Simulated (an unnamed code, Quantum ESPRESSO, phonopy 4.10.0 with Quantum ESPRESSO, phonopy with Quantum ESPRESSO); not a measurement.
# Tb (P6_3/mmc): converging finite-displacement phonons, part 2 of 2

Wanted: convergence of finite-displacement phonons of Tb (P6_3/mmc).

Quantum ESPRESSO 7.5; DFT PBEsol, scalar-relativistic, plane waves, PseudoDojo norm-conserving, 4f in core pseudopotentials (first level; the others are named where they enter).

So far, highest optical zone-centre mode (no LO-TO term) (cm⁻¹): step 5 (force constants by phonopy, shift 0.02 Å) 104; step 7 (displacement 0.001 Å) 105; step 10 (displacement 0.005 Å) 104.

## 11. The two compared: Quantum ESPRESSO PBEsol PseudoDojo 42 (own cell), shift 0.02 A and Quantum ESPRESSO PBEsol PseudoDojo 42, shift 0.005 A

Modes are paired by rank here, not by symmetry.

Worked out from the results:

| Quantity | Value |
| --- | --- |
| root-mean-square difference | 0.02 cm⁻¹ |
| largest difference | 0.03 cm⁻¹ |

Mode numbers are those of the first run; the acoustic modes at Γ are left out. Frequencies side by side, by row:

| q (reciprocal lattice) | mode | Quantum ESPRESSO PBEsol PseudoDojo 42 (own cell), shift 0.02 A (cm⁻¹) | Quantum ESPRESSO PBEsol PseudoDojo 42, shift 0.005 A (cm⁻¹) |
| --- | --- | --- | --- |
| 0 0 0 | 4 | 59.91 | 59.9 |
| 0 0 0 | 5 | 59.91 | 59.9 |
| 0 0 0 | 6 | 104.4 | 104.4 |

The largest difference on the solved modes is 0.03 cm⁻¹, 0.029 % of the first level's highest frequency.

## 12. Displaced cells, shift 0.05 Å

The input, forces.py:

```python
import os
import numpy as np
from ase.io import read, write
from ase.calculators.espresso import Espresso, EspressoProfile
from glob import glob

def calculator(label):
    return Espresso(profile=EspressoProfile(command='mpirun -n 4 pw.x -nk 4', pseudo_dir=os.path.abspath('pseudo')), directory=label,
                    pseudopotentials={'Tb': 'Tb.upf'}, kpts=(15, 15, 8),
                    input_data=dict(ecutwfc=42.0, ecutrho=168.0, occupations='smearing', smearing='fd', degauss=0.00735, conv_thr=1e-10,
                                    mixing_beta=0.7, electron_maxstep=200, tprnfor=True, tstress=False, disk_io='none', input_dft='pbesol'))

forces = []
for name in sorted(glob('POSCAR-*')):
    atoms = read(name, format='vasp')
    atoms.calc = calculator(name.replace('POSCAR', 'disp'))
    forces.append(atoms.get_forces())
    print(name, 'energy', round(atoms.get_potential_energy(), 6), 'eV  largest force', round(float(abs(forces[-1]).max()), 5), 'eV/A', flush=True)
np.save('forces.npy', np.array(forces))
```

The input, POSCAR:

```
Tb
 1.0000000000000000
     3.5377955136287738    0.0000000000000000    0.0000000000000000
    -1.7688977318143870    3.0638208026308913    0.0000000000000000
     0.0000000000000000    0.0000000000000000    5.5892064000000001
 Tb 
   2
Direct
  0.3333333333333333  0.6666666666666665  0.2500000000000000
  0.6666666666666666  0.3333333333333333  0.7499999999999999
```

The input, displace.py:

```python
import phonopy
from phonopy.interface.calculator import read_crystal_structure, write_supercells_with_displacements

cell, info = read_crystal_structure('POSCAR', interface_mode='vasp')
ph = phonopy.Phonopy(cell, supercell_matrix=[1, 1, 1], primitive_matrix='P')
ph.generate_displacements(distance=0.05)
write_supercells_with_displacements('vasp', ph.supercell, ph.supercells_with_displacements)
ph.save('phonopy_disp.yaml')
print(len(ph.supercells_with_displacements), 'displaced supercells of', len(ph.supercell), 'atoms')
```

Launch:

```sh
$ python displace.py
$ python forces.py
```

The program printed:

```text
POSCAR-001 energy -2315.803983 eV  largest force 0.13511 eV/A
```

The largest force component is 0.14 eV/Å.

## 13. Force constants by phonopy, shift 0.05 Å

The input, phonons.py:

```python
import numpy as np
import phonopy

ph = phonopy.load('phonopy_disp.yaml', produce_fc=False, is_nac=False)
f = np.load('forces.npy')
ph.forces = f - f.mean(axis=1, keepdims=True)
ph.produce_force_constants()
ph.symmetrize_force_constants()
ph.run_qpoints([[0, 0, 0]])
print('THz', np.round(ph.qpoints.frequencies[0], 3))
ph.set_irreps([0, 0, 0], degeneracy_tolerance=0.05)
ph.show_irreps()
```

Launch:

```sh
$ python phonons.py
```

The program printed:

```text
THz [-0.     0.     0.     1.799  1.799  3.136]

-------------------------------
  Irreducible representations
-------------------------------
q-point: [0. 0. 0.]
Point group: 6/mmm
Point group at q-point: 6/mmm

Original rotation matrices:

     1         2         3         4         5         6
 --------  --------  --------  --------  --------  --------
  1  0  0  -1  0  0   1 -1  0  -1  1  0   0 -1  0   0  1  0
  0  1  0   0 -1  0   1  0  0  -1  0  0   1 -1  0  -1  1  0
  0  0  1   0  0 -1   0  0  1   0  0 -1   0  0  1   0  0 -1

     7         8         9        10        11        12
 --------  --------  --------  --------  --------  --------
[...]
13        14        15        16        17        18
 --------  --------  --------  --------  --------  --------
[...]
19        20        21        22        23        24
[...]
Transformation matrix:

 1.000  0.000  0.000
 0.000  1.000  0.000
 0.000  0.000  1.000

Rotation matrices after transformation matrix:

     E         i        C6        S3        C3        S6
[...]
C2        sgh       C3        S6        C6        S3
[...]
C2''       sgv       C2'       sgd      C2''       sgv
 --------  --------  --------  --------  --------  --------
[...]
C2'       sgd      C2''       sgv       C2'       sgd
 --------  --------  --------  --------  --------  --------
[...]
1  0  0  -1  0  0   1 -1  0  -1  1  0   0 -1  0   0  1  0
  0  0 -1   0  0  1   0  0 -1   0  0  1   0  0 -1   0  0  1

Character table:

  1 (  -0.000): Not found. Try adjusting tolerance value in IRREPS.
    ( 3,   0.0) ( 3, 180.0) ( 2,   0.0) ( 2, 180.0) ( 0,   0.0) ( 0,   0.0)
    ( 1, 180.0) ( 1,   0.0) ( 0,   0.0) ( 0,   0.0) ( 2,   0.0) ( 2, 180.0)
    ( 1, 180.0) ( 1,   0.0) ( 1, 180.0) ( 1,   0.0) ( 1, 180.0) ( 1,   0.0)
[...]
4 (   1.799): E2g
[...]
6 (   3.136): B1g
[...]
( 1, 180.0) ( 1, 180.0) ( 1,   0.0) ( 1,   0.0) ( 1, 180.0) ( 1, 180.0)
    ( 1,   0.0) ( 1,   0.0) ( 1, 180.0) ( 1, 180.0) ( 1,   0.0) ( 1,   0.0)
```

The highest optical mode goes from 104.4 cm⁻¹ in the first run to 104.6 cm⁻¹ in the same cell.

## 14. Side by side: Quantum ESPRESSO PBEsol PseudoDojo 42 (own cell), shift 0.02 A and Quantum ESPRESSO PBEsol PseudoDojo 42, shift 0.05 A

Modes are paired by rank here, not by symmetry.

Numbers from this step:

| Property | Result |
| --- | --- |
| root-mean-square difference | 0.15 cm⁻¹ |
| largest difference | 0.2 cm⁻¹ |

Mode numbers are those of the first run; the acoustic modes at Γ are left out. Frequencies side by side, by row:

| q (reciprocal lattice) | mode | Quantum ESPRESSO PBEsol PseudoDojo 42 (own cell), shift 0.02 A (cm⁻¹) | Quantum ESPRESSO PBEsol PseudoDojo 42, shift 0.05 A (cm⁻¹) |
| --- | --- | --- | --- |
| 0 0 0 | 4 | 59.91 | 60.02 |
| 0 0 0 | 5 | 59.91 | 60.02 |
| 0 0 0 | 6 | 104.4 | 104.6 |

The largest difference on the solved modes is 0.20 cm⁻¹, 0.19 % of the first level's highest frequency.

## 15. Displaced cells, shift 0.1 Å

forces.py is that of step 12.

POSCAR is that of step 12.

Edit displace.py of step 12 so:

```diff
@@ -5,3 +5,3 @@
 ph = phonopy.Phonopy(cell, supercell_matrix=[1, 1, 1], primitive_matrix='P')
-ph.generate_displacements(distance=0.05)
+ph.generate_displacements(distance=0.1)
 write_supercells_with_displacements('vasp', ph.supercell, ph.supercells_with_displacements)
```

Launch:

```sh
$ python displace.py
$ python forces.py
```

The program printed:

```text
POSCAR-001 energy -2315.794224 eV  largest force 0.27399 eV/A
```

The largest force component is 0.27 eV/Å.

## 16. From forces to phonons, shift 0.1 Å

phonons.py is that of step 13.

Launch:

```sh
$ python phonons.py
```

The program printed:

```text
THz [-0.     0.     0.     1.81   1.81   3.158]

-------------------------------
  Irreducible representations
-------------------------------
q-point: [0. 0. 0.]
Point group: 6/mmm
Point group at q-point: 6/mmm

Original rotation matrices:

     1         2         3         4         5         6
 --------  --------  --------  --------  --------  --------
  1  0  0  -1  0  0   1 -1  0  -1  1  0   0 -1  0   0  1  0
  0  1  0   0 -1  0   1  0  0  -1  0  0   1 -1  0  -1  1  0
  0  0  1   0  0 -1   0  0  1   0  0 -1   0  0  1   0  0 -1

     7         8         9        10        11        12
 --------  --------  --------  --------  --------  --------
[...]
13        14        15        16        17        18
 --------  --------  --------  --------  --------  --------
[...]
19        20        21        22        23        24
[...]
Transformation matrix:

 1.000  0.000  0.000
 0.000  1.000  0.000
 0.000  0.000  1.000

Rotation matrices after transformation matrix:

     E         i        C6        S3        C3        S6
[...]
C2        sgh       C3        S6        C6        S3
[...]
C2''       sgv       C2'       sgd      C2''       sgv
 --------  --------  --------  --------  --------  --------
[...]
C2'       sgd      C2''       sgv       C2'       sgd
 --------  --------  --------  --------  --------  --------
[...]
1  0  0  -1  0  0   1 -1  0  -1  1  0   0 -1  0   0  1  0
  0  0 -1   0  0  1   0  0 -1   0  0  1   0  0 -1   0  0  1

Character table:

  1 (   0.000): Not found. Try adjusting tolerance value in IRREPS.
    ( 3,   0.0) ( 3, 180.0) ( 2,   0.0) ( 2, 180.0) ( 0,   0.0) ( 0,   0.0)
    ( 1, 180.0) ( 1,   0.0) ( 0,   0.0) ( 0,   0.0) ( 2,   0.0) ( 2, 180.0)
    ( 1, 180.0) ( 1,   0.0) ( 1, 180.0) ( 1,   0.0) ( 1, 180.0) ( 1,   0.0)
[...]
4 (   1.810): E2g
[...]
6 (   3.158): B1g
[...]
( 1, 180.0) ( 1, 180.0) ( 1,   0.0) ( 1,   0.0) ( 1, 180.0) ( 1, 180.0)
    ( 1,   0.0) ( 1,   0.0) ( 1, 180.0) ( 1, 180.0) ( 1,   0.0) ( 1,   0.0)
```

The highest optical mode goes from 104.4 cm⁻¹ in the first run to 105.3 cm⁻¹ in the same cell.

## 17. Side by side: Quantum ESPRESSO PBEsol PseudoDojo 42 (own cell), shift 0.02 A and Quantum ESPRESSO PBEsol PseudoDojo 42, shift 0.1 A

Modes are paired by rank here, not by symmetry.

Worked out from the results:

```
root-mean-square difference : 0.66 cm⁻¹
largest difference          : 0.93 cm⁻¹
```

Mode numbers are those of the first run; the acoustic modes at Γ are left out. Frequencies side by side, by row:

| q (reciprocal lattice) | mode | Quantum ESPRESSO PBEsol PseudoDojo 42 (own cell), shift 0.02 A (cm⁻¹) | Quantum ESPRESSO PBEsol PseudoDojo 42, shift 0.1 A (cm⁻¹) |
| --- | --- | --- | --- |
| 0 0 0 | 4 | 59.91 | 60.37 |
| 0 0 0 | 5 | 59.91 | 60.37 |
| 0 0 0 | 6 | 104.4 | 105.3 |

The largest difference on the solved modes is 0.93 cm⁻¹, 0.89 % of the first level's highest frequency.

## 18. Displaced cells, shift 0.2 Å

forces.py is that of step 15.

POSCAR is that of step 15.

Edit displace.py of step 15 so:

```diff
@@ -5,3 +5,3 @@
 ph = phonopy.Phonopy(cell, supercell_matrix=[1, 1, 1], primitive_matrix='P')
-ph.generate_displacements(distance=0.1)
+ph.generate_displacements(distance=0.2)
 write_supercells_with_displacements('vasp', ph.supercell, ph.supercells_with_displacements)
```

Launch:

```sh
$ python displace.py
$ python forces.py
```

The program printed:

```text
POSCAR-001 energy -2315.753961 eV  largest force 0.57506 eV/A
```

The largest force component is 0.58 eV/Å.

## 19. From forces to phonons, shift 0.2 Å

phonons.py is that of step 16.

Launch:

```sh
$ python phonons.py
```

The program printed:

```text
THz [0.    0.    0.    1.841 1.841 3.235]

-------------------------------
  Irreducible representations
-------------------------------
q-point: [0. 0. 0.]
Point group: 6/mmm
Point group at q-point: 6/mmm

Original rotation matrices:

     1         2         3         4         5         6
 --------  --------  --------  --------  --------  --------
  1  0  0  -1  0  0   1 -1  0  -1  1  0   0 -1  0   0  1  0
  0  1  0   0 -1  0   1  0  0  -1  0  0   1 -1  0  -1  1  0
  0  0  1   0  0 -1   0  0  1   0  0 -1   0  0  1   0  0 -1

     7         8         9        10        11        12
 --------  --------  --------  --------  --------  --------
[...]
13        14        15        16        17        18
 --------  --------  --------  --------  --------  --------
[...]
19        20        21        22        23        24
[...]
Transformation matrix:

 1.000  0.000  0.000
 0.000  1.000  0.000
 0.000  0.000  1.000

Rotation matrices after transformation matrix:

     E         i        C6        S3        C3        S6
[...]
C2        sgh       C3        S6        C6        S3
[...]
C2''       sgv       C2'       sgd      C2''       sgv
 --------  --------  --------  --------  --------  --------
[...]
C2'       sgd      C2''       sgv       C2'       sgd
 --------  --------  --------  --------  --------  --------
[...]
1  0  0  -1  0  0   1 -1  0  -1  1  0   0 -1  0   0  1  0
  0  0 -1   0  0  1   0  0 -1   0  0  1   0  0 -1   0  0  1

Character table:

  1 (   0.000): Not found. Try adjusting tolerance value in IRREPS.
    ( 3,   0.0) ( 3, 180.0) ( 2,   0.0) ( 2, 180.0) ( 0,   0.0) ( 0,   0.0)
    ( 1, 180.0) ( 1,   0.0) ( 0,   0.0) ( 0,   0.0) ( 2,   0.0) ( 2, 180.0)
    ( 1, 180.0) ( 1,   0.0) ( 1, 180.0) ( 1,   0.0) ( 1, 180.0) ( 1,   0.0)
[...]
4 (   1.841): E2g
[...]
6 (   3.235): B1g
[...]
( 1, 180.0) ( 1, 180.0) ( 1,   0.0) ( 1,   0.0) ( 1, 180.0) ( 1, 180.0)
    ( 1,   0.0) ( 1,   0.0) ( 1, 180.0) ( 1, 180.0) ( 1,   0.0) ( 1,   0.0)
```

The highest optical mode goes from 104 cm⁻¹ in the first run to 108 cm⁻¹ in the same cell.

## 20. Side by side: Quantum ESPRESSO PBEsol PseudoDojo 42 (own cell), shift 0.02 A and Quantum ESPRESSO PBEsol PseudoDojo 42, shift 0.2 A

Modes are paired by rank here, not by symmetry.

Worked out from the results:

```yaml
root_mean_square_difference: 2.36 cm⁻¹
largest_difference: 3.5 cm⁻¹
```

Mode numbers are those of the first run; the acoustic modes at Γ are left out. Frequencies side by side, by row:

| q (reciprocal lattice) | mode | Quantum ESPRESSO PBEsol PseudoDojo 42 (own cell), shift 0.02 A (cm⁻¹) | Quantum ESPRESSO PBEsol PseudoDojo 42, shift 0.2 A (cm⁻¹) |
| --- | --- | --- | --- |
| 0 0 0 | 4 | 59.91 | 61.4 |
| 0 0 0 | 5 | 59.91 | 61.4 |
| 0 0 0 | 6 | 104.4 | 107.9 |

The largest difference on the solved modes is 3.5 cm⁻¹, 3.4 % of the first level's highest frequency, between 104 and 108 cm⁻¹ as paired by rank.

## 21. The ladder

Results are set side by side.

Optical modes at the zone centre, no LO-TO term. Levels:

| level | volume (Å³/atom) | highest (cm⁻¹) | median (cm⁻¹) | lowest optical (cm⁻¹) | imaginary modes |
| --- | --- | --- | --- | --- | --- |
| Quantum ESPRESSO PBEsol PseudoDojo 42 (own cell), shift 0.02 A | 30.29 | 104.4 | 59.9 | 59.9 | 0 |
| Quantum ESPRESSO PBEsol PseudoDojo 42, shift 0.001 A | 30.29 | 104.5 | 59.9 | 59.9 | 0 |
| Quantum ESPRESSO PBEsol PseudoDojo 42, shift 0.005 A | 30.29 | 104.4 | 59.9 | 59.9 | 0 |
| Quantum ESPRESSO PBEsol PseudoDojo 42, shift 0.05 A | 30.29 | 104.6 | 60 | 60 | 0 |
| Quantum ESPRESSO PBEsol PseudoDojo 42, shift 0.1 A | 30.29 | 105.3 | 60.4 | 60.4 | 0 |
| Quantum ESPRESSO PBEsol PseudoDojo 42, shift 0.2 A | 30.29 | 107.9 | 61.4 | 61.4 | 0 |

The highest mode spans 104.4 to 107.9 cm⁻¹ over the rows.

## 22. Results

```yaml
space_group_after_relaxation: P6_3/mmc
highest_and_lowest_optical_mode_quantum_espresso_pbesol_pseudodojo_42_own_cell_shift_0p02_a: 104 and 60 cm⁻¹
highest_and_lowest_optical_mode_quantum_espresso_pbesol_pseudodojo_42_shift_0p001_a: 104 and 60 cm⁻¹
highest_and_lowest_optical_mode_quantum_espresso_pbesol_pseudodojo_42_shift_0p005_a: 104 and 60 cm⁻¹
highest_and_lowest_optical_mode_quantum_espresso_pbesol_pseudodojo_42_shift_0p05_a: 105 and 60 cm⁻¹
highest_and_lowest_optical_mode_quantum_espresso_pbesol_pseudodojo_42_shift_0p1_a: 105 and 60 cm⁻¹
highest_and_lowest_optical_mode_quantum_espresso_pbesol_pseudodojo_42_shift_0p2_a: 108 and 61 cm⁻¹
highest_optical_zone_centre_mode_no_lo_to_term_first_level: 104.4 cm⁻¹
```

What this shows: Of the settings tried, shift 0.001 Å, shift 0.005 Å, shift 0.05 Å and shift 0.1 Å hold all modes within 1 cm⁻¹ of the first run, whose highest mode lies at 104 cm⁻¹. With Quantum ESPRESSO PBEsol the optical modes of Tb at the zone centre run from 60 to 104 cm⁻¹, so it is stable at Γ. The rows at large shifts hold anharmonic terms. No row of the table has an imaginary mode at the zone centre; other wavevectors were not solved. Against the first run, shift 0.005 Å comes nearest (0.0 cm⁻¹ at most) and shift 0.2 Å is farthest (3.5 cm⁻¹). The first run is the reference of this series, not a converged limit; all members share its relaxed cell. Only the limit of small shifts gives harmonic frequencies; anharmonic terms grow as the square of the shift, soonest in soft modes. Linewidths and thermal expansion are left out. Spin-orbit coupling is left out, which can matter for the heavy elements here. In a metal the frequencies hang on the k mesh and the smearing, most of all near Kohn anomalies. The 4f electrons are frozen in the core as for a trivalent ion, in files made for PBE, so their moments and any magnetic order are left out.

[Host names and launcher messages were left out of these logs when they were recorded.]

[Logs are printed without paths, hosts, clocks, repeated set-up lines and the standing remarks that a program may print on its own settings, such as how far it seeks lower states.]

[Hosts, paths, dates, database ids (printed as entryN), source tags and the programs' standing remarks are cut or masked in the printed files.]
